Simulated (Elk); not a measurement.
# How all numerical settings together moves the magnetism of Li2MnO2

Wanted: the cheapest choice of all numerical settings together that holds the magnetic results of Li2MnO2.

Main program and level: Elk 11.2.3 (patched build); revPBE with U = 4.90 eV, J = 0.90 eV on Mn d; all-electron APW+lo, Dirac cores, scalar-relativistic bands.

## 1. The structure

The structure is trigonal, space group P-3m1 (No. 164). The conventional cell has a = 3.195 Å, b = 3.195 Å, c = 5.303 Å, α = 90.00°, β = 90.00°, γ = 120.00°. Nearest to Li lie 4 O at 1.91 to 1.99 Å. Mn has 6 O at 2.27 Å nearest. Nearest to O lie 4 Li at 1.91 to 1.99 Å and 3 Mn at 2.27 Å. Farther neighbours and most contacts between anions are not listed.

## 2. Rung 1 (rgkmax 5, mesh 4×4×2), start ferro +

Several settings change at once from rung to rung, from a quick look to a careful run; the headings and inputs name them.

Moments are seeded by fields in the spheres (the last three columns under atoms), set against the wanted direction and reduced each loop.

File elk.in:

```
tasks
  0

xctype
  21

rgkmax
  5.0

nempty
  4

swidth
  0.003

reducebf
  0.6

epsengy
  1e-05

maxscl
  100

lmaxi
  3

lmaxapw
  6

lmaxo
  4

gmaxvr
  10.0

spinpol
  .true.

sppath
  './'

avec
  6.03767496818 0.00000000000 0.00000000000
  -3.01883748409 5.22877990225 0.00000000000
  0.00000000000 0.00000000000 10.02121763889

atoms
  3
  'Li.in'
  2
  0.6666666667 0.3333333333 0.3910000000   0.000000 0.000000 0.000000
  0.3333333333 0.6666666667 0.6090000000   0.000000 0.000000 0.000000
  'Mn.in'
  1
  0.0000000000 0.0000000000 0.0000000000   0.000000 0.000000 -0.337500
  'O.in'
  2
  0.3333333333 0.6666666667 0.2490000000   0.000000 0.000000 0.000000
  0.6666666667 0.3333333333 0.7510000000   0.000000 0.000000 0.000000

ngridk
  4 4 2

dft+u
  1 1
  2 2 0.180072 0.033074
```

Launch:

```sh
OMP_NUM_THREADS=4 elk
```

Numbers of over 12 decimals in the logs are rounded to 6 here.

What it wrote:

```text
Warning(init1): few empty states an atom for a second variation :    4.000000000
 they are its basis, with spin, DFT+U, afieldc (12 by default), in Hartree-Fock and RDMFT; 30 and more for pressures
Warning(gndstate): forces or DFT+U at lmaxo under 8 : 4
  [figures from our tests cut]: type lmaxo 8 and lmaxapw 10

--- INFO.OUT ---
┌─────────────────────────┐
│ Elk code version 11.2.3 │
└─────────────────────────┘

All units are atomic (Hartree, Bohr, etc.)

┌─────────────────────────────────────────────────┐
│ Ground-state run starting from atomic densities │
└─────────────────────────────────────────────────┘

Lattice vectors :
   6.037674968       0.000000000       0.000000000
  -3.018837484       5.228779902       0.000000000
   0.000000000       0.000000000       10.02121764

Species : 1 (Li)
 parameters loaded from : Li.in
 name : lithium
 nuclear charge    :   -3.000000000
 electronic charge :    3.000000000
 atomic mass :    12652.66898
 muffin-tin radius :    1.778819175
 number of radial points in muffin-tin :    593
 inner part over the whole radius :   0.9844428210E-02
 number on inner part of muffin-tin    :    401
 approximate nuclear radius :   0.4000070961E-04
 number of mesh points to nuclear radius :    148
 atomic positions (lattice), magnetic fields (Cartesian) :
  1 :  -0.33333333  0.33333333  0.39100000    0.00000000  0.00000000  0.00000000
  2 :   0.33333333 -0.33333333 -0.39100000    0.00000000  0.00000000  0.00000000

Species : 2 (Mn)
 parameters loaded from : Mn.in
 name : manganese
 nuclear charge    :   -25.00000000
 electronic charge :    25.00000000
 atomic mass :    100145.9370
 muffin-tin radius :    2.400000000
 number of radial points in muffin-tin :    993
 inner part over the whole radius :   0.9953723401E-02
 number on inner part of muffin-tin    :    700
 approximate nuclear radius :   0.7074591925E-04
 number of mesh points to nuclear radius :    330
 atomic positions (lattice), magnetic fields (Cartesian) :
  1 :   0.00000000  0.00000000  0.00000000    0.00000000  0.00000000 -0.33750000

Species : 3 (O)
 parameters loaded from : O.in
 name : oxygen
 nuclear charge    :   -8.000000000
 electronic charge :    8.000000000
 atomic mass :    29165.12205
 muffin-tin radius :    1.778819175
 number of radial points in muffin-tin :    593
 inner part over the whole radius :   0.9995347948E-02
 number on inner part of muffin-tin    :    408
 approximate nuclear radius :   0.5115538663E-04
 number of mesh points to nuclear radius :    173
 atomic positions (lattice), magnetic fields (Cartesian) :
  1 :   0.33333333 -0.33333333  0.24900000    0.00000000  0.00000000  0.00000000
  2 :  -0.33333333  0.33333333 -0.24900000    0.00000000  0.00000000  0.00000000

Total number of atoms per unit cell :    5
Total muffin-tin volume :    152.2128527
 ratio of muffin-tin to unit cell volume :   0.4811281201

Spin treatment :
 spin-polarised
 global magnetic field (Cartesian) :    0.000000000       0.000000000       0.000000000
 collinear magnetisation in z-direction

Number of Bravais lattice symmetries :   24
Number of crystal symmetries         :   12
Crystal has inversion symmetry
Real symmetric eigensolver will be used

k-point grid :      4     4     2
k-point offset :    0.000000000       0.000000000       0.000000000
k-point set is reduced with full crystal symmetry group
Total number of k-points :        8

Muffin-tin radius times maximum |G+k| :    5.000000000
 using average radius
Maximum |G+k| for APW functions       :    2.627353969
Maximum (1/2)|G+k|²                   :    3.451494438
Maximum |G| for potential and density :    10.00000000
Constant for pseudocharge density :    6
 order of it for each species :   11  11  11
 order of it for pair densities of each species (exact exchange by exxq0 0: 11) :    4   7   4
Radial integration step length :    1

G-vector grid sizes :     20    20    32
Number of G-vectors :     5311

Maximum angular momentum used for
 APW functions            :    6
 outer part of muffin-tin :    4
 inner part of muffin-tin :    3

Number of empty states         :     20
Total number of valence states :     74
Total number of core states    :     14

Third-order local-orbitals added for an l without core states : T
Total number of local-orbitals :     57

Exchange-correlation functional :     21     0     0
 Revised PBE, Zhang-Yang, Phys. Rev. Lett. 80, 890 (1998)
 gradient requirement :    1
 generalised gradient approximation (GGA)

DFT+U calculation
 fully localised limit (FLL)
 see Phys. Rev. B 52, R5467 (1995)
 species : 2 (Mn), l = 2, U =   0.18007200, J =   0.03307400

Smearing type :    3
 Fermi-Dirac
Smearing width :   0.3000000000E-02
Effective electronic temperature (K) :    947.3250744

Mixing type :    3
 Broyden mixing, J. Phys. A: Math. Gen. 17, L317 (1984)

Kohn-Sham potential initialised from atomic data

┌──────────────────────────────┐
│ Self-consistent loop started │
└──────────────────────────────┘

┌─────────────────┐
│ Loop number : 1 │
└─────────────────┘

Energies :
 Fermi                       :     0.139131
 sum of occupied eigenvalues :     -761.75009032103
 electron kinetic            :      1340.2280883501
 core electron kinetic       :      1171.2209979671
 Coulomb                     :     -2590.8834414632
 Coulomb potential           :     -2005.1386257971
 nuclear-nuclear             :     -203.77563014292
 electron-nuclear            :     -2776.6743004638
 Hartree                     :      389.56648914346
 Madelung                    :     -1588.3141285647
 xc potential                :     -96.637011834074
 xc effective B-field        :    -0.355999
 external B-field            :      0.000000
 exchange                    :     -72.122028033951
 correlation                 :     -1.808794
 DFT+U                       :     0.292329
 electron entropic           :    -0.19827336317192E-02
 total energy                :     -1324.2958283163
 (external B-field energy excluded from total)

Density of states at Fermi energy :    62.14446943
 (states/Hartree/unit cell)

Estimated indirect band gap :   0.4763578405E-02
 from k-point 1 to k-point 7
Estimated direct band gap   :   0.5230534619E-02
 at k-point 1

Charges :
 core                        :    14.00000000
 valence                     :    33.00000000
 interstitial                :    3.438123084
 muffin-tins (core leakage)
  species : 1 (Li)
   atom 1                    :    2.232140643     (   0.000000000    )
   atom 2                    :    2.232140643     (   0.000000000    )
  species : 2 (Mn)
   atom 1                    :    23.07838897     ( -0.2246773594E-06)
  species : 3 (O)
   atom 1                    :    8.009603332     ( -0.2691898904E-06)
   atom 2                    :    8.009603332     ( -0.2691898904E-06)
 total in muffin-tins        :    43.56187692
 total calculated charge     :    46.99411288
 total charge                :    47.00000000
 error                       :   0.5887119342E-02

Moments :
 interstitial                :   0.3008237959
 muffin-tins
  species : 1 (Li)
   atom 1                    :   0.9897879213E-02
   atom 2                    :   0.9897879213E-02
  species : 2 (Mn)
   atom 1                    :    4.229568837
  species : 3 (O)
   atom 1                    :   0.8615740716E-01
   atom 2                    :   0.8615740716E-01
 total in muffin-tins        :    4.421679409
 total moment                :    4.722503205

[... earlier loops left out ...]

┌──────────────────┐
│ Loop number : 26 │
└──────────────────┘

Energies :
 Fermi                       :     0.172922
 sum of occupied eigenvalues :     -758.18945506676
 electron kinetic            :      1338.6087926874
 core electron kinetic       :      1171.1654829718
 Coulomb                     :     -2589.7552147189
 Coulomb potential           :     -2001.6715378746
 nuclear-nuclear             :     -203.77563014292
 electron-nuclear            :     -2777.7979893678
 Hartree                     :      391.81840479182
 Madelung                    :     -1588.9194457817
 xc potential                :     -94.708893595952
 xc effective B-field        :    -0.417816
 external B-field            :      0.000000
 exchange                    :     -71.861615941003
 correlation                 :     -1.814530
 DFT+U                       :     0.334611
 electron entropic           :    -0.60560320841076E-09
 total energy                :     -1324.4879569427
 (external B-field energy excluded from total)

Density of states at Fermi energy :   0.3757616689E-05
 (states/Hartree/unit cell)

Estimated indirect band gap :   0.9873945036E-01
 from k-point 5 to k-point 1
Estimated direct band gap   :   0.1054233989
 at k-point 1

Charges :
 core                        :    14.00000000
 valence                     :    33.00000000
 interstitial                :    3.751306495
 muffin-tins (core leakage)
  species : 1 (Li)
   atom 1                    :    2.257496670     (   0.000000000    )
   atom 2                    :    2.257496670     (   0.000000000    )
  species : 2 (Mn)
   atom 1                    :    23.49499699     ( -0.2246778710E-06)
  species : 3 (O)
   atom 1                    :    7.619351589     ( -0.2687684839E-06)
   atom 2                    :    7.619351589     ( -0.2687684839E-06)
 total in muffin-tins        :    43.24869350
 total calculated charge     :    46.99447712
 total charge                :    47.00000000
 error                       :   0.5522882422E-02

Moments :
 interstitial                :   0.2426449860
 muffin-tins
  species : 1 (Li)
   atom 1                    :   0.4064067817E-02
   atom 2                    :   0.4064067817E-02
  species : 2 (Mn)
   atom 1                    :    4.612706455
  species : 3 (O)
   atom 1                    :   0.6813503381E-01
   atom 2                    :   0.6813503381E-01
 total in muffin-tins        :    4.757104659
 total moment                :    4.999749645

┌──────────────────────────────┐
│ Self-consistent loop stopped │
└──────────────────────────────┘

Warning : forces or DFT+U at lmaxo under 8 : 4

Wrote STATE.OUT
```

The job ended after 18 s (4 threads of Arm Neoverse V1, shared host; peak memory 0.2 GiB; 64 s of CPU time).

Spin moment in the muffin-tin sphere by atom:

| atom | spin moment in the muffin-tin sphere (μB) |
| --- | --- |
| Li1 | 0.00 |
| Li2 | 0.00 |
| Mn3 | 4.61 |
| O4 | 0.07 |
| O5 | 0.07 |

Numbers from this step:

| Property | Result |
| --- | --- |
| magnetization | 5.000 μB |
| final state | ferromagnetic |

After 26 cycles the largest moment stands at 4.61 μB.

## 3. Rung 2 (rgkmax 6, mesh 4×4×4), start ferro +

elk.in: that of step 2 with these lines changed.

```diff
@@ -7,6 +7,6 @@
 rgkmax
-  5.0
+  6.0
 
 nempty
-  4
+  6
 
@@ -31,6 +31,6 @@
 lmaxo
-  4
+  6
 
 gmaxvr
-  10.0
+  12.0
 
@@ -62,3 +62,3 @@
 ngridk
-  4 4 2
+  4 4 4
```

Launch:

```sh
OMP_NUM_THREADS=4 elk
```

What it wrote:

```text
Warning(init1): few empty states an atom for a second variation :    6.000000000
 they are its basis, with spin, DFT+U, afieldc (12 by default), in Hartree-Fock and RDMFT; 30 and more for pressures
Warning(gndstate): forces or DFT+U at lmaxo under 8 : 6
  [figures from our tests cut]: type lmaxo 8 and lmaxapw 10

--- INFO.OUT ---
┌─────────────────────────┐
│ Elk code version 11.2.3 │
└─────────────────────────┘

All units are atomic (Hartree, Bohr, etc.)

┌─────────────────────────────────────────────────┐
│ Ground-state run starting from atomic densities │
└─────────────────────────────────────────────────┘

Lattice vectors :
   6.037674968       0.000000000       0.000000000
  -3.018837484       5.228779902       0.000000000
   0.000000000       0.000000000       10.02121764

Species : 1 (Li)
 muffin-tin radius :    1.778819175
 atomic positions (lattice), magnetic fields (Cartesian) :
  1 :  -0.33333333  0.33333333  0.39100000    0.00000000  0.00000000  0.00000000
  2 :   0.33333333 -0.33333333 -0.39100000    0.00000000  0.00000000  0.00000000

Species : 2 (Mn)
 muffin-tin radius :    2.400000000
 atomic positions (lattice), magnetic fields (Cartesian) :
  1 :   0.00000000  0.00000000  0.00000000    0.00000000  0.00000000 -0.33750000

Species : 3 (O)
 muffin-tin radius :    1.778819175
 atomic positions (lattice), magnetic fields (Cartesian) :
  1 :   0.33333333 -0.33333333  0.24900000    0.00000000  0.00000000  0.00000000
  2 :  -0.33333333  0.33333333 -0.24900000    0.00000000  0.00000000  0.00000000

Total number of atoms per unit cell :    5
Total muffin-tin volume :    152.2128527
 ratio of muffin-tin to unit cell volume :   0.4811281201

Spin treatment :
 spin-polarised
[...]
Madelung                    :     -1589.4425014520
 xc potential                :     -94.724575708073
 xc effective B-field        :    -0.417382
 external B-field            :      0.000000
 exchange                    :     -71.896672580585
 correlation                 :     -1.813282
 DFT+U                       :     0.337773
 electron entropic           :    -0.66853107751395E-09
 total energy                :     -1324.5682429974
 (external B-field energy excluded from total)

Density of states at Fermi energy :   0.4263062014E-05
 (states/Hartree/unit cell)

Estimated indirect band gap :   0.9433325930E-01
 from k-point 10 to k-point 1
Estimated direct band gap   :   0.1029128263
 at k-point 1

Charges :
 core                        :    14.00000000
 valence                     :    33.00000000
 interstitial                :    3.630986712
 muffin-tins (core leakage)
  species : 1 (Li)
   atom 1                    :    2.258467504     (   0.000000000    )
   atom 2                    :    2.258467504     (   0.000000000    )
  species : 2 (Mn)
   atom 1                    :    23.52151836     ( -0.2246772617E-06)
  species : 3 (O)
   atom 1                    :    7.665279962     ( -0.2687330118E-06)
   atom 2                    :    7.665279962     ( -0.2687330118E-06)
 total in muffin-tins        :    43.36901329
 total calculated charge     :    46.99918520
 total charge                :    47.00000000
 error                       :   0.8147958718E-03

Moments :
 interstitial                :   0.2166353361
 muffin-tins
  species : 1 (Li)
   atom 1                    :   0.4561162626E-02
   atom 2                    :   0.4561162626E-02
  species : 2 (Mn)
   atom 1                    :    4.627441048
  species : 3 (O)
   atom 1                    :   0.7339520574E-01
   atom 2                    :   0.7339520574E-01
 total in muffin-tins        :    4.783353785
 total moment                :    4.999989121

┌──────────────────────────────┐
│ Self-consistent loop stopped │
└──────────────────────────────┘

Warning : forces or DFT+U at lmaxo under 8 : 6

Wrote STATE.OUT
```

Run time: 54 s. Hardware: 4 threads; peak memory 0.3 GiB; 3 min of CPU time.

Spin moment in the muffin-tin sphere by atom:

| atom | spin moment in the muffin-tin sphere (μB) |
| --- | --- |
| Li1 | 0.00 |
| Li2 | 0.00 |
| Mn3 | 4.63 |
| O4 | 0.07 |
| O5 | 0.07 |

This step gave:

```
magnetization : 5.000 μB
final state   : ferromagnetic
```

The largest moment moves by +0.01 μB from rung 1, at 2.8 times its CPU time.

## 4. Rung 3 (rgkmax 7, mesh 8×8×4), start ferro +

elk.in: that of step 3 with these lines changed.

```diff
@@ -7,6 +7,6 @@
 rgkmax
-  6.0
+  7.0
 
 nempty
-  6
+  10
 
@@ -28,3 +28,3 @@
 lmaxapw
-  6
+  8
 
@@ -62,3 +62,3 @@
 ngridk
-  4 4 4
+  8 8 4
```

Launch:

```sh
OMP_NUM_THREADS=4 elk
```

What it wrote:

```text
Warning(init1): few empty states an atom for a second variation :    10.00000000
 they are its basis, with spin, DFT+U, afieldc (12 by default), in Hartree-Fock and RDMFT; 30 and more for pressures
Warning(gndstate): forces or DFT+U at lmaxo under 8 : 6
  [figures from our tests cut]: type lmaxo 8 and lmaxapw 10

--- INFO.OUT ---
┌─────────────────────────┐
│ Elk code version 11.2.3 │
└─────────────────────────┘

All units are atomic (Hartree, Bohr, etc.)

┌─────────────────────────────────────────────────┐
[...]
Moments :
 interstitial                :   0.2007182176
 muffin-tins
  species : 1 (Li)
   atom 1                    :   0.4391136009E-02
   atom 2                    :   0.4391136009E-02
  species : 2 (Mn)
   atom 1                    :    4.635837132
  species : 3 (O)
   atom 1                    :   0.7729128389E-01
   atom 2                    :   0.7729128389E-01
 total in muffin-tins        :    4.799201971
 total moment                :    4.999920189

┌──────────────────────────────┐
│ Self-consistent loop stopped │
└──────────────────────────────┘

Warning : forces or DFT+U at lmaxo under 8 : 6

Wrote STATE.OUT

[key lines of the parts left out:]
total energy                :     -1324.5818430549
```

Run time: 2.8 min. Hardware: 4 threads; peak memory 0.28 GiB; 11 min of CPU time.

This step gave:

```
magnetization  : 5.000 μB
final state    : ferromagnetic
largest moment : 4.636 μB
```

The largest moment moves by +0.01 μB from rung 2, at 3.7 times its CPU time.

(Part 1 of 2 ends here.)

[Logs and program files are shortened in this print: banners, set-up blocks, solver, clock and traceback lines can be left out without a mark of their own.]

[Logs are printed without paths, hosts, clocks, repeated set-up lines and the standing remarks that a program may print on its own settings, such as how far it seeks lower states.]

[Hosts, paths, dates, database ids (printed as entryN), source tags and the programs' standing remarks are cut or masked in the printed files.]

[Where a cell is said to come from a database of computed structures, the database is the Materials Project.]
